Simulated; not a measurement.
# Electron–phonon scattering in LaB2Rh3 (P6/mmm)

How good a conductor is LaB2Rh3 (P6/mmm) when only phonons scatter, and how much computing does the answer need?

Program: an electronic-structure code. Level of theory: DFT PBEsol, scalar-relativistic, plane waves, PAW. Results are calculated unless marked as measured.

**What experiment says.**

For LaRh3B2 (arc-melted polycrystal), “Role of electronic correlations in the Kagome lattice superconductor LaRh3B2” (2022, arxiv:2212.02899) gives, by heat capacity: Sommerfeld coefficient γ (normal-state Sommerfeld coefficient extrapolated to T=0) 11.8 mJ/(mol K²).

Report form: the programs' logs are mostly left out.

## (1) Set-up

It takes space group P6/mmm (No. 191, hexagonal). Conventional cell: a = 5.483 Å, b = 5.483 Å, c = 3.141 Å, α = 90.00°, β = 90.00°, γ = 120.00°. Nearest to La lie 2 La at 3.14 Å and 12 Rh at 3.16 Å and 6 B at 3.17 Å. Nearest to B lie 6 Rh at 2.23 Å and 5 B at 3.14 to 3.17 Å and 3 La at 3.17 Å. Nearest to Rh lie 4 B at 2.23 Å and 6 Rh at 2.74 to 3.14 Å and 4 La at 3.16 Å. Farther neighbours are not listed.

## (2) Relaxation

Lattice constant and positions set the bands and the force constants, so the cell is relaxed first.

input.yaml

```yaml
crystal:
  lattice:
    - [5.483, 0.0, 0.0]
    - [-2.7415, 4.748417289, 0.0]
    - [0.0, 0.0, 3.141]
  atoms:
    - { symbol: La, position: [0.0, 0.0, 0.0] }
    - { symbol: B, position: [0.3333333333, 0.6666666667, 0.0] }
    - { symbol: B, position: [0.6666666667, 0.3333333333, 0.0] }
    - { symbol: Rh, position: [0.5, 0.0, 0.5] }
    - { symbol: Rh, position: [0.5, 0.5, 0.5] }
    - { symbol: Rh, position: [0.0, 0.5, 0.5] }
kpoints:
  mp_grid: { grid: [6, 6, 8] }
hamiltonian:
  xc: pbesol
scf:
  occupations: { method: gaussian, width: 0.1 }
output:
  forces: true
  stress: true
  eigenvalues: true
relax:
  adjacent_minimum: "off"
  f_tol: 0.005
  max_steps: 80
  cell: { stress_tol: 0.05 }
```

Run with:

```sh
$ dft run input.yaml --threads 16 --pin off --max-ram 61440MiB --backend cuda --events-out ev --progress --plain --runs-dir out
```

Run time: 3.8 s. Hardware: 1 × NVIDIA GB200 with 16 threads of Arm Neoverse V2, shared host; peak memory 1.2 GiB.

The steps of the relaxation:

| step | energy less that of the first step (eV) | largest force component (eV/Å) | pressure (GPa) | volume (Å³) |
| --- | --- | --- | --- | --- |
| 1 | 0.0000 | 0.0000 | -4.37 | 81.78 |
| 2 | -0.0125 | 0.0000 | 3.07 | 79.06 |
| 3 | -0.0244 | 0.0000 | -0.23 | 80.19 |
| 4 | -0.0246 | 0.0000 | -0.08 | 80.13 |
| 5 | -0.0247 | 0.0000 | 0.00 | 80.09 |
| 6 | -0.0237 | 0.0000 | 0.00 | 80.09 |

The log counts 1 steps on a newly chosen plane-wave basis, not all of them marked here; energy and pressure can jump at such steps.

The run keeps the 24 symmetry operations that it works with, so distortions that break them were not tested.

| conventional cell, symmetrised | before | after | change |
| --- | --- | --- | --- |
| a (Å) | 5.483 | 5.441 | -0.8 % |
| b (Å) | 5.483 | 5.441 | -0.8 % |
| c (Å) | 3.141 | 3.124 | -0.5 % |
| volume (Å³/atom) | 13.63 | 13.35 | -2.1 % |

The relaxed structure:

```
La B Rh
1.0
     5.44095    0.00000    0.00000
    -2.72048    4.71200    0.00000
     0.00000    0.00000    3.12396
La B Rh
1 2 3
Direct
  0.00000 0.00000 0.00000
  0.33333 0.66667 0.00000
  0.66667 0.33333 0.00000
  0.50000 0.00000 0.50000
  0.50000 0.50000 0.50000
  0.00000 0.50000 0.50000
```

Numbers from this step:

| Property | Result |
| --- | --- |
| pressure | -0.004385 GPa |
| volume per atom | 13.35 Å³/atom |
| metallic on mesh | yes |
| gap on the k-mesh | 0 eV |

The largest force is now zero by symmetry and the largest stress component 0.0090 GPa.

## (3) Relaxing tightly for phonons

No force is left; the cell is relaxed once more with another smearing and tight thresholds.

input.yaml, as its differences from that of step 2:

```diff
@@ -2,5 +2,5 @@
   lattice:
-    - [5.483, 0.0, 0.0]
-    - [-2.7415, 4.748417289, 0.0]
-    - [0.0, 0.0, 3.141]
+    - [5.4409512447, 0.0, 0.0]
+    - [-2.7204756223, 4.7120019986, 0.0]
+    - [0.0, 0.0, 3.1239552763]
   atoms:
@@ -17,3 +17,3 @@
 scf:
-  occupations: { method: gaussian, width: 0.1 }
+  occupations: { method: methfessel_paxton, width: 0.2 }
 output:
@@ -24,4 +24,4 @@
   adjacent_minimum: "off"
-  f_tol: 0.005
-  max_steps: 80
-  cell: { stress_tol: 0.05 }
+  f_tol: 0.001
+  max_steps: 60
+  cell: { stress_tol: 0.01 }
```

The job ended after 3.2 s (1 × NVIDIA GB200 with 16 threads; peak memory 1.2 GiB).

Step by step:

| step | energy less that of the first step (eV) | largest force component (eV/Å) | pressure (GPa) | volume (Å³) |
| --- | --- | --- | --- | --- |
| 1 | 0.0000 | 0.0000 | 0.00 | 80.09 |
| 2 | 0.0000 | 0.0000 | 0.06 | 80.07 |
| 3 | 0.0000 | 0.0000 | -0.14 | 80.15 |
| 4 | 0.0000 | 0.0000 | 0.00 | 80.10 |
| 5 | 0.0000 | 0.0000 | 0.00 | 80.10 |

The log counts 1 steps on a newly chosen plane-wave basis, not all of them marked here; energy and pressure can jump at such steps. Relaxation step 3 was tried and not accepted.

| conventional cell, symmetrised | before | after | change |
| --- | --- | --- | --- |
| a (Å) | 5.441 | 5.438 | -0.1 % |
| b (Å) | 5.441 | 5.438 | -0.1 % |
| c (Å) | 3.124 | 3.127 | +0.1 % |
| volume (Å³/atom) | 13.35 | 13.35 | +0.0 % |

This step gave:

* pressure: 1.75e-4 GPa

The largest force is now zero by symmetry and the largest stress component 8.6e-4 GPa, small enough for phonons.

## (4) Electron–phonon run: q 3×3×3, k 6×6×9, scattering 8×8×12

Phonons, couplings and the Boltzmann equation in one run.

input.yaml

```yaml
crystal:
  lattice:
    - [5.4381613636, 0.0, 0.0]
    - [-2.7190806818, 4.7095858908, 0.0]
    - [0.0, 0.0, 3.1274054117]
  atoms:
    - { symbol: La, position: [0.0, 0.0, 0.0] }
    - { symbol: B, position: [0.3333333333, 0.6666666667, 0.0] }
    - { symbol: B, position: [0.6666666667, 0.3333333333, 0.0] }
    - { symbol: Rh, position: [0.5, 0.0, 0.5] }
    - { symbol: Rh, position: [0.5, 0.5, 0.5] }
    - { symbol: Rh, position: [0.0, 0.5, 0.5] }
kpoints:
  mp_grid: { grid: [6, 6, 9] }
hamiltonian:
  xc: pbesol
scf:
  occupations: { method: methfessel_paxton, width: 0.2 }
output:
  eigenvalues: true
phonons:
  method: dfpt
  qmesh: [3, 3, 3]
  temperatures: { t_max: 1000, t_step: 50 }
  qpath:
    path:
      - [[0.0, 0.0, 0.0], [0.5, 0.0, 0.0], [0.33333333, 0.33333333, 0.0], [0.0, 0.0, 0.0], [0.0, 0.0, 0.5], [0.5, 0.0, 0.5], [0.33333333, 0.33333333, 0.5], [0.0, 0.0, 0.5]]
      - [[0.5, 0.0, 0.5], [0.5, 0.0, 0.0]]
    npoints: 6
  electrical_resistivity:
    mesh: [8, 8, 12]
    temperatures: [20.0, 50.0, 80.0, 100.0, 150.0, 200.0, 273.0, 300.0, 400.0, 500.0, 600.0, 800.0]
  superconductivity: { mesh: [8, 8, 12] }
```

The job ended after 38 s (1 × NVIDIA GB200 with 16 threads; peak memory 3.9 GiB).

This step gave:

* zero-point energy: 0.2669 eV/cell
* share of imaginary modes in the plain interpolation between solved wavevectors: 0
* highest frequency, solved or plainly interpolated: 645.5 cm⁻¹
* Debye temperature (second moment): 531 K
* resistivity at 300 K: 44.33 μΩ cm, mean of the axes
* coupling constant λ: 0.7321
* density of states at the Fermi level: 1.402 states/eV a spin and cell
* log mean phonon energy ħω_log: 14.93 meV
* transport coupling constant λ_tr: 0.6948, 0.6948, 0.8723 (xx, yy, zz)
* Drude plasma energy: 3.502, 3.502, 6.506 eV (xx, yy, zz)
* resistivity times mean free path: 20.15, 20.15, 6.861 × 10⁻¹⁶ Ω m² (xx, yy, zz)
* second-moment phonon energy ħω₂: 25.07 meV

Resistivity, by row:

| T (K) | ρ_xx (μΩ cm) | ρ_yy | ρ_zz | ρ by Ziman's lowest order, mean | ρ by relaxation times, mean | within 2 % of the coarser mesh |
| --- | --- | --- | --- | --- | --- | --- |
| 20 | 0.166 | 0.166 | 0.05805 | 0.3167 | 0.1318 | no |
| 50 | 3.417 | 3.417 | 1.438 | 4.097 | 2.697 | no |
| 80 | 8.66 | 8.66 | 3.534 | 9.165 | 6.796 | no |
| 100 | 12.53 | 12.53 | 4.995 | 12.73 | 9.803 | no |
| 150 | 22.97 | 22.97 | 8.75 | 22.05 | 17.86 | no |
| 200 | 33.97 | 33.97 | 12.57 | 31.68 | 26.33 | no |
| 273 | 50.34 | 50.34 | 18.13 | 45.95 | 38.89 | no |
| 300 | 56.41 | 56.41 | 20.17 | 51.25 | 43.54 | no |
| 400 | 78.95 | 78.95 | 27.64 | 71.05 | 60.79 | no |
| 500 | 101.6 | 101.6 | 34.93 | 91 | 78.04 | no |
| 600 | 124.1 | 124.1 | 41.98 | 111 | 95.18 | no |
| 800 | 168.6 | 168.6 | 55.29 | 150.9 | 128.9 | no |

The run reports squared frequencies that differ by up to 41 % between the solve mesh and the fine mesh. By its own test the run is not converged in the mesh. λ = 0.732 and 44.3 μΩ cm at 300 K. The run's own test puts 63 % between its two finest meshes on the component of the resistivity at 300 K that moves most, so it is not converged. By the run's own test λ moves by 11 % between its two finest scattering meshes.

[end of part 1 of 2]

[Logs are printed without paths, hosts, clocks, repeated set-up lines and the standing remarks that a program may print on its own settings, such as how far it seeks lower states.]

[Hosts, paths, dates, database ids (printed as entryN), source tags and the programs' standing remarks are cut or masked in the printed files.]
